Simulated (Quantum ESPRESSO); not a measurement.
# Bands by layer and vacuum level of monolayer SnO

Wanted: the bands by layer, the work function or ionisation potential, and valence spectra of monolayer SnO.

Method: DFT, PBE, plane waves, ultrasoft GBRV pseudopotentials, scalar-relativistic, in the first sound run; inputs show where later runs differ, in Quantum ESPRESSO 7.5.

## Step 1: The starting structure

It takes space group P4/nmm (No. 129, tetragonal). The conventional cell has a = 3.799 Å, b = 3.799 Å, c = 4.841 Å, α = 90.00°, β = 90.00°, γ = 90.00°. Nearest to Sn lie 4 O at 2.22 Å. Nearest to O lie 4 Sn at 2.22 Å. Farther neighbours and most contacts between anions are not listed.

## Step 2: The crystal that the slab is cut from: self-consistent run

The crystal itself, as given and without relaxation, is the reference for what the surface changes.

Contents of scf.in:

```
&control
  calculation = 'scf'
  prefix = 'pes'
  outdir = './tmp'
  pseudo_dir = './pp'
  tprnfor = .true.
  tstress = .true.
/
&system
  ibrav = 0
  nat = 4
  ntyp = 2
  ecutwfc = 40.0
  ecutrho = 200.0
  occupations = 'smearing'
  nbnd = 32
  smearing = 'fd'
  degauss = 0.00147
/
&electrons
  conv_thr = 4e-09
  mixing_beta = 0.5
  electron_maxstep = 120
/
ATOMIC_SPECIES
Sn 118.7100 sn_pbe_v1.4.uspp.F.UPF
O 15.9990 o_pbe_v1.2.uspp.F.UPF
CELL_PARAMETERS angstrom
 3.798600000 0.000000000 0.000000000
 0.000000000 3.798600000 0.000000000
 0.000000000 0.000000000 4.840800000
ATOMIC_POSITIONS crystal
Sn 0.000000000 0.500000000 0.763100000
Sn 0.500000000 0.000000000 0.236900000
O 0.500000000 0.500000000 0.000000000
O 0.000000000 0.000000000 0.000000000
K_POINTS automatic
8 8 6 0 0 0
```

Run with:

```sh
> OMP_NUM_THREADS=1 mpirun -n 8 pw.x -nk 8 -in scf.in > scf.out
```

Output:

```text
Program PWSCF v.7.5 starts

     This program is part of the open-source Quantum ESPRESSO suite
     for quantum simulation of materials; please cite
         "P. Giannozzi et al., J. Phys.:Condens. Matter 21 395502 (2009);
         "P. Giannozzi et al., J. Phys.:Condens. Matter 29 465901 (2017);
         "P. Giannozzi et al., J. Chem. Phys. 152 154105 (2020);
          URL
     in publications or presentations arising from this work. More details at

     Parallel version (MPI & OpenMP), running on       8 processor cores
     Number of MPI processes:                 8
     Threads/MPI process:                     1

     MPI processes distributed on     1 nodes
     138280 MiB available memory on the printing compute node when the environment starts

     Current dimensions of program PWSCF are:
     Max number of different atomic species (ntypx) = 10
     Max number of k-points (npk) =  40000
     Max angular momentum in pseudopotentials (lmaxx) =  4
     Message from routine setup:
     using ibrav=0 with symmetry is DISCOURAGED, use correct ibrav instead

     K-points division:     npool     =       8
     Subspace diagonalization in iterative solution of the eigenvalue problem:
     a serial algorithm will be used

     G-vector sticks info
     --------------------
     sticks:   dense  smooth     PW     G-vecs:    dense   smooth      PW
     Sum         829     665    197                22509    16149    2753

     Using Slab Decomposition

     bravais-lattice index     =            0
     lattice parameter (alat)  =       7.1783  a.u.
     unit-cell volume          =     471.3688 (a.u.)^3
     number of atoms/cell      =            4
     number of atomic types    =            2
     number of electrons       =        40.00
     number of Kohn-Sham states=           32
     kinetic-energy cutoff     =      40.0000  Ry
     charge density cutoff     =     200.0000  Ry
     scf convergence threshold =      4.0E-09
     mixing beta               =       0.5000
     number of iterations used =            8  plain     mixing
     Exchange-correlation= SLA  PW   PBE  PBE
                           (   1   4   3   4   0   0   0)

     celldm(1)=   7.178314  celldm(2)=   0.000000  celldm(3)=   0.000000
     celldm(4)=   0.000000  celldm(5)=   0.000000  celldm(6)=   0.000000

     crystal axes: (cart. coord. in units of alat)
               a(1) = (   1.000000   0.000000   0.000000 )
               a(2) = (   0.000000   1.000000   0.000000 )
               a(3) = (   0.000000   0.000000   1.274364 )

     reciprocal axes: (cart. coord. in units 2 pi/alat)
               b(1) = (  1.000000  0.000000  0.000000 )
               b(2) = (  0.000000  1.000000  0.000000 )
               b(3) = (  0.000000  0.000000  0.784705 )

     PseudoPot. # 1 for Sn read from file:
     ./pp/sn_pbe_v1.4.uspp.F.UPF
     Pseudo is Ultrasoft + core correction, Zval = 14.0
     Generated by new atomic code, or converted to UPF format
     Using radial grid of  891 points,  6 beta functions with:
                l(1) =   0
                l(2) =   0
                l(3) =   1
                l(4) =   1
                l(5) =   2
                l(6) =   2
     Q(r) pseudized with  8 coefficients,  rinner =    1.350   1.350   1.350
                                                       1.350   1.350

     PseudoPot. # 2 for O  read from file:
     ./pp/o_pbe_v1.2.uspp.F.UPF
     Pseudo is Ultrasoft + core correction, Zval =  6.0
     Generated by new atomic code, or converted to UPF format
     Using radial grid of  737 points,  5 beta functions with:
                l(1) =   0
                l(2) =   0
                l(3) =   1
                l(4) =   1
                l(5) =   2
     Q(r) pseudized with  8 coefficients,  rinner =    0.900   0.900   0.900
                                                       0.900   0.900

     atomic species   valence    mass     pseudopotential
     Sn               14.00   118.71000     Sn( 1.00)
     O                 6.00    15.99900     O ( 1.00)

     16 Sym. Ops., with inversion, found ( 8 have fractional translation)

   Cartesian axes

     site n.     atom                  positions (alat units)
         1        Sn     tau(   1) = (   0.0000000   0.5000000   0.9724674  )
         2        Sn     tau(   2) = (   0.5000000   0.0000000   0.3018969  )
         3        O      tau(   3) = (   0.5000000   0.5000000   0.0000000  )
         4        O      tau(   4) = (   0.0000000   0.0000000   0.0000000  )

     number of k points=    60  Fermi-Dirac smearing, width (Ry)=  0.0015
                       cart. coord. in units 2pi/alat
        k(    1) = (   0.0000000   0.0000000   0.0000000), wk =   0.0052083
        k(    2) = (   0.0000000   0.0000000   0.1307842), wk =   0.0104167
        k(    3) = (   0.0000000   0.0000000   0.2615683), wk =   0.0104167
        k(    4) = (   0.0000000   0.0000000  -0.3923525), wk =   0.0052083
        k(    5) = (   0.0000000   0.1250000   0.0000000), wk =   0.0208333
        k(    6) = (   0.0000000   0.1250000   0.1307842), wk =   0.0416667
        k(    7) = (   0.0000000   0.1250000   0.2615683), wk =   0.0416667
        k(    8) = (   0.0000000   0.1250000  -0.3923525), wk =   0.0208333
        k(    9) = (   0.0000000   0.2500000   0.0000000), wk =   0.0208333
        k(   10) = (   0.0000000   0.2500000   0.1307842), wk =   0.0416667
        k(   11) = (   0.0000000   0.2500000   0.2615683), wk =   0.0416667
        k(   12) = (   0.0000000   0.2500000  -0.3923525), wk =   0.0208333
        k(   13) = (   0.0000000   0.3750000   0.0000000), wk =   0.0208333
        k(   14) = (   0.0000000   0.3750000   0.1307842), wk =   0.0416667
        k(   15) = (   0.0000000   0.3750000   0.2615683), wk =   0.0416667
        k(   16) = (   0.0000000   0.3750000  -0.3923525), wk =   0.0208333
[...]
k(   53) = (   0.3750000  -0.5000000   0.0000000), wk =   0.0208333
        k(   54) = (   0.3750000  -0.5000000   0.1307842), wk =   0.0416667
        k(   55) = (   0.3750000  -0.5000000   0.2615683), wk =   0.0416667
        k(   56) = (   0.3750000  -0.5000000  -0.3923525), wk =   0.0208333
        k(   57) = (  -0.5000000  -0.5000000   0.0000000), wk =   0.0052083
        k(   58) = (  -0.5000000  -0.5000000   0.1307842), wk =   0.0104167
        k(   59) = (  -0.5000000  -0.5000000   0.2615683), wk =   0.0104167
        k(   60) = (  -0.5000000  -0.5000000  -0.3923525), wk =   0.0052083

     Dense  grid:    22509 G-vectors     FFT dimensions: (  36,  36,  45)

[...]
k = 0.0000 0.0000 0.1308 (  2015 PWs)   bands (ev):

   -11.9912 -11.5459 -11.5343 -11.5343 -11.4948 -11.4834 -11.4445 -11.4401
   -11.4175 -11.4175 -10.2245  -7.5147   1.6945   3.7366   3.7366   4.3056
     6.5146   6.8264   6.8264   9.8344  11.8961  14.0540  14.0540  14.4963
    16.7077  16.7077  16.8044  17.4886  22.0001  22.5734  25.0516  25.0894

          k = 0.0000 0.0000 0.2616 (  2002 PWs)   bands (ev):

   -11.9829 -11.5543 -11.5188 -11.5188 -11.4870 -11.4742 -11.4523 -11.4491
   -11.4347 -11.4347 -10.2058  -7.5150   1.0611   3.7925   3.7925   5.7603
     6.4811   6.8181   6.8181   8.8931  11.7275  13.3236  13.3236  14.0917
    17.4299  17.7895  17.7895  17.9798  22.7466  22.8932  23.8822  24.5552

          k = 0.0000 0.0000-0.3924 (  2002 PWs)   bands (ev):

   -11.9786 -11.5587 -11.5080 -11.5080 -11.4812 -11.4625 -11.4606 -11.4581
   -11.4464 -11.4464 -10.1964  -7.5152   0.8354   3.8212   3.8212   6.4645
     6.8134   6.8134   6.9642   7.8111  11.7774  13.0582  13.0582  13.7780
    17.9926  18.2495  18.2495  18.2797  22.0494  22.8536  23.3007  24.9909

          k = 0.0000 0.1250 0.0000 (  2025 PWs)   bands (ev):

[...]
k = 0.0000 0.1250 0.1308 (  2018 PWs)   bands (ev):

[...]
k = 0.0000 0.1250 0.2616 (  2015 PWs)   bands (ev):

[...]
k = 0.0000 0.1250-0.3924 (  2018 PWs)   bands (ev):

[...]
k = 0.0000 0.2500 0.0000 (  2010 PWs)   bands (ev):

[...]
k = 0.0000 0.2500 0.1308 (  2009 PWs)   bands (ev):

[...]
k = 0.0000 0.2500 0.2616 (  2012 PWs)   bands (ev):

[...]
k = 0.0000 0.2500-0.3924 (  2012 PWs)   bands (ev):

[...]
k = 0.0000 0.3750 0.0000 (  2020 PWs)   bands (ev):

[...]
k = 0.0000 0.3750 0.1308 (  2014 PWs)   bands (ev):

[...]
k = 0.0000 0.3750 0.2616 (  2016 PWs)   bands (ev):

[...]
k = 0.0000 0.3750-0.3924 (  2020 PWs)   bands (ev):

[...]
k = 0.0000-0.5000 0.0000 (  2038 PWs)   bands (ev):

[...]
k = 0.0000-0.5000 0.1308 (  2018 PWs)   bands (ev):

[...]
k = 0.0000-0.5000 0.2616 (  2014 PWs)   bands (ev):

[...]
k = 0.0000-0.5000-0.3924 (  2024 PWs)   bands (ev):

[...]
k = 0.1250 0.1250 0.0000 (  2018 PWs)   bands (ev):

[...]
k = 0.1250 0.1250 0.1308 (  2009 PWs)   bands (ev):

[...]
k = 0.1250 0.1250 0.2616 (  2020 PWs)   bands (ev):

[...]
k = 0.1250 0.1250-0.3924 (  2014 PWs)   bands (ev):

[...]
k = 0.1250 0.2500 0.0000 (  2005 PWs)   bands (ev):

[...]
k = 0.1250 0.2500-0.3924 (  2004 PWs)   bands (ev):

[...]
k = 0.1250 0.3750-0.3924 (  2014 PWs)   bands (ev):

[...]
k = 0.1250-0.5000 0.0000 (  2020 PWs)   bands (ev):

[...]
k = 0.1250-0.5000 0.1308 (  2016 PWs)   bands (ev):

[...]
k = 0.1250-0.5000 0.2616 (  2016 PWs)   bands (ev):

[...]
k = 0.1250-0.5000-0.3924 (  2024 PWs)   bands (ev):

[...]
k = 0.2500 0.2500 0.1308 (  2014 PWs)   bands (ev):

[...]
k = 0.2500 0.2500 0.2616 (  2010 PWs)   bands (ev):

[...]
k = 0.2500 0.2500-0.3924 (  2010 PWs)   bands (ev):

[...]
k = 0.2500 0.3750 0.0000 (  2022 PWs)   bands (ev):

[...]
k = 0.2500 0.3750 0.1308 (  2011 PWs)   bands (ev):

[...]
k = 0.2500 0.3750 0.2616 (  2001 PWs)   bands (ev):

[...]
k = 0.2500 0.3750-0.3924 (  2018 PWs)   bands (ev):

[...]
k = 0.2500-0.5000 0.0000 (  2002 PWs)   bands (ev):

[...]
k = 0.2500-0.5000 0.1308 (  2020 PWs)   bands (ev):

[...]
k = 0.2500-0.5000 0.2616 (  2012 PWs)   bands (ev):

[...]
k = 0.2500-0.5000-0.3924 (  2016 PWs)   bands (ev):

[...]
k = 0.3750 0.3750 0.0000 (  2016 PWs)   bands (ev):

[...]
k = 0.3750 0.3750 0.1308 (  2008 PWs)   bands (ev):

[...]
k = 0.3750 0.3750 0.2616 (  2023 PWs)   bands (ev):

[...]
k = 0.3750 0.3750-0.3924 (  2028 PWs)   bands (ev):

[...]
k = 0.3750-0.5000 0.0000 (  2000 PWs)   bands (ev):

[...]
k = 0.3750-0.5000 0.1308 (  2008 PWs)   bands (ev):

[...]
k = 0.3750-0.5000 0.2616 (  2016 PWs)   bands (ev):

[...]
k = 0.3750-0.5000-0.3924 (  2020 PWs)   bands (ev):

[...]
k =-0.5000-0.5000 0.0000 (  1996 PWs)   bands (ev):

[...]
k =-0.5000-0.5000 0.1308 (  2012 PWs)   bands (ev):

[...]
k =-0.5000-0.5000 0.2616 (  2020 PWs)   bands (ev):

   -11.9148 -11.9148 -11.5115 -11.5115 -11.4756 -11.4756 -11.4306 -11.4306
   -11.4074 -11.4074  -8.4353  -8.4353   0.9661   0.9661   4.5083   4.5083
     7.5006   7.5006   7.5651   7.5651  11.5711  11.5711  15.1306  15.1306
    15.4776  15.4776  19.3850  19.3850  22.7385  22.7385  25.3693  25.3693

          k =-0.5000-0.5000-0.3924 (  2024 PWs)   bands (ev):

   -11.9075 -11.9075 -11.5084 -11.5084 -11.4756 -11.4756 -11.4435 -11.4435
   -11.4097 -11.4097  -8.4242  -8.4242   0.9942   0.9942   4.4071   4.4071
     7.3869   7.3869   7.5004   7.5004  12.4206  12.4206  14.1272  14.1272
    15.7082  15.7082  20.2134  20.2134  23.8617  23.8618  23.8889  23.8889

     the Fermi energy is    10.1341 ev

!    total energy              =    -383.15153270 Ry
     estimated scf accuracy    <          9.4E-11 Ry
     smearing contrib. (-TS)   =      -0.00001748 Ry
     internal energy E=F+TS    =    -383.15151522 Ry

     The total energy is F=E-TS. E is the sum of the following terms:
     one-electron contribution =    -150.65452754 Ry
     hartree contribution      =     104.38597129 Ry
     xc contribution           =    -100.78285046 Ry
     ewald contribution        =    -236.10010851 Ry

     convergence has been achieved in  10 iterations

     Forces acting on atoms (cartesian axes, Ry/au):

     atom    1 type  1   force =     0.00000000    0.00000000   -0.02121928
     atom    2 type  1   force =     0.00000000    0.00000000    0.02121928
     atom    3 type  2   force =     0.00000000    0.00000000    0.00000000
     atom    4 type  2   force =     0.00000000    0.00000000    0.00000000

     Total force =     0.030009     Total SCF correction =     0.000067

     Computing stress (Cartesian axis) and pressure

          total   stress  (Ry/bohr**3)                   (kbar)     P=       49.09
   0.00035991   0.00000000   0.00000000           52.94        0.00        0.00
   0.00000000   0.00035991   0.00000000            0.00       52.94        0.00
   0.00000000   0.00000000   0.00028134            0.00        0.00       41.39

     XML data file, charge density, pseudopotentials, collected wavefunctions

     Called by init_run:

     Called by electrons:

     Called by c_bands:

     Called by *egterg:

     Called by h_psi:
                                        0.00s GPU  (     462 calls)

     General routines

     Parallel routines

=------------------------------------------------------------------------------=
   JOB DONE.
=------------------------------------------------------------------------------=
```

Run time: 9.5 s. Hardware: 8 MPI ranks of Arm Neoverse V2, shared host.

Numbers from this step:

```yaml
free_energy: -5213.0422 eV
fermi_energy: 10.13 eV
pressure: 4.909 GPa
gap_on_the_k_mesh: 0.07200 eV
```

The run ends at a pressure of 4.91 GPa, with forces up to 0.55 eV/Å.

(Part 1 of 10 ends here.)

[Logs are printed without paths, hosts, clocks, repeated set-up lines and the standing remarks that a program may print on its own settings, such as how far it seeks lower states.]

[Hosts, paths, dates, database ids (printed as entryN), source tags and the programs' standing remarks are cut or masked in the printed files.]

[Maps of the electrostatic potential energy from the unnamed code leave out the sawtooth potential of an applied field or a dipole correction, so their vacuum need not be flat; work functions include it.]
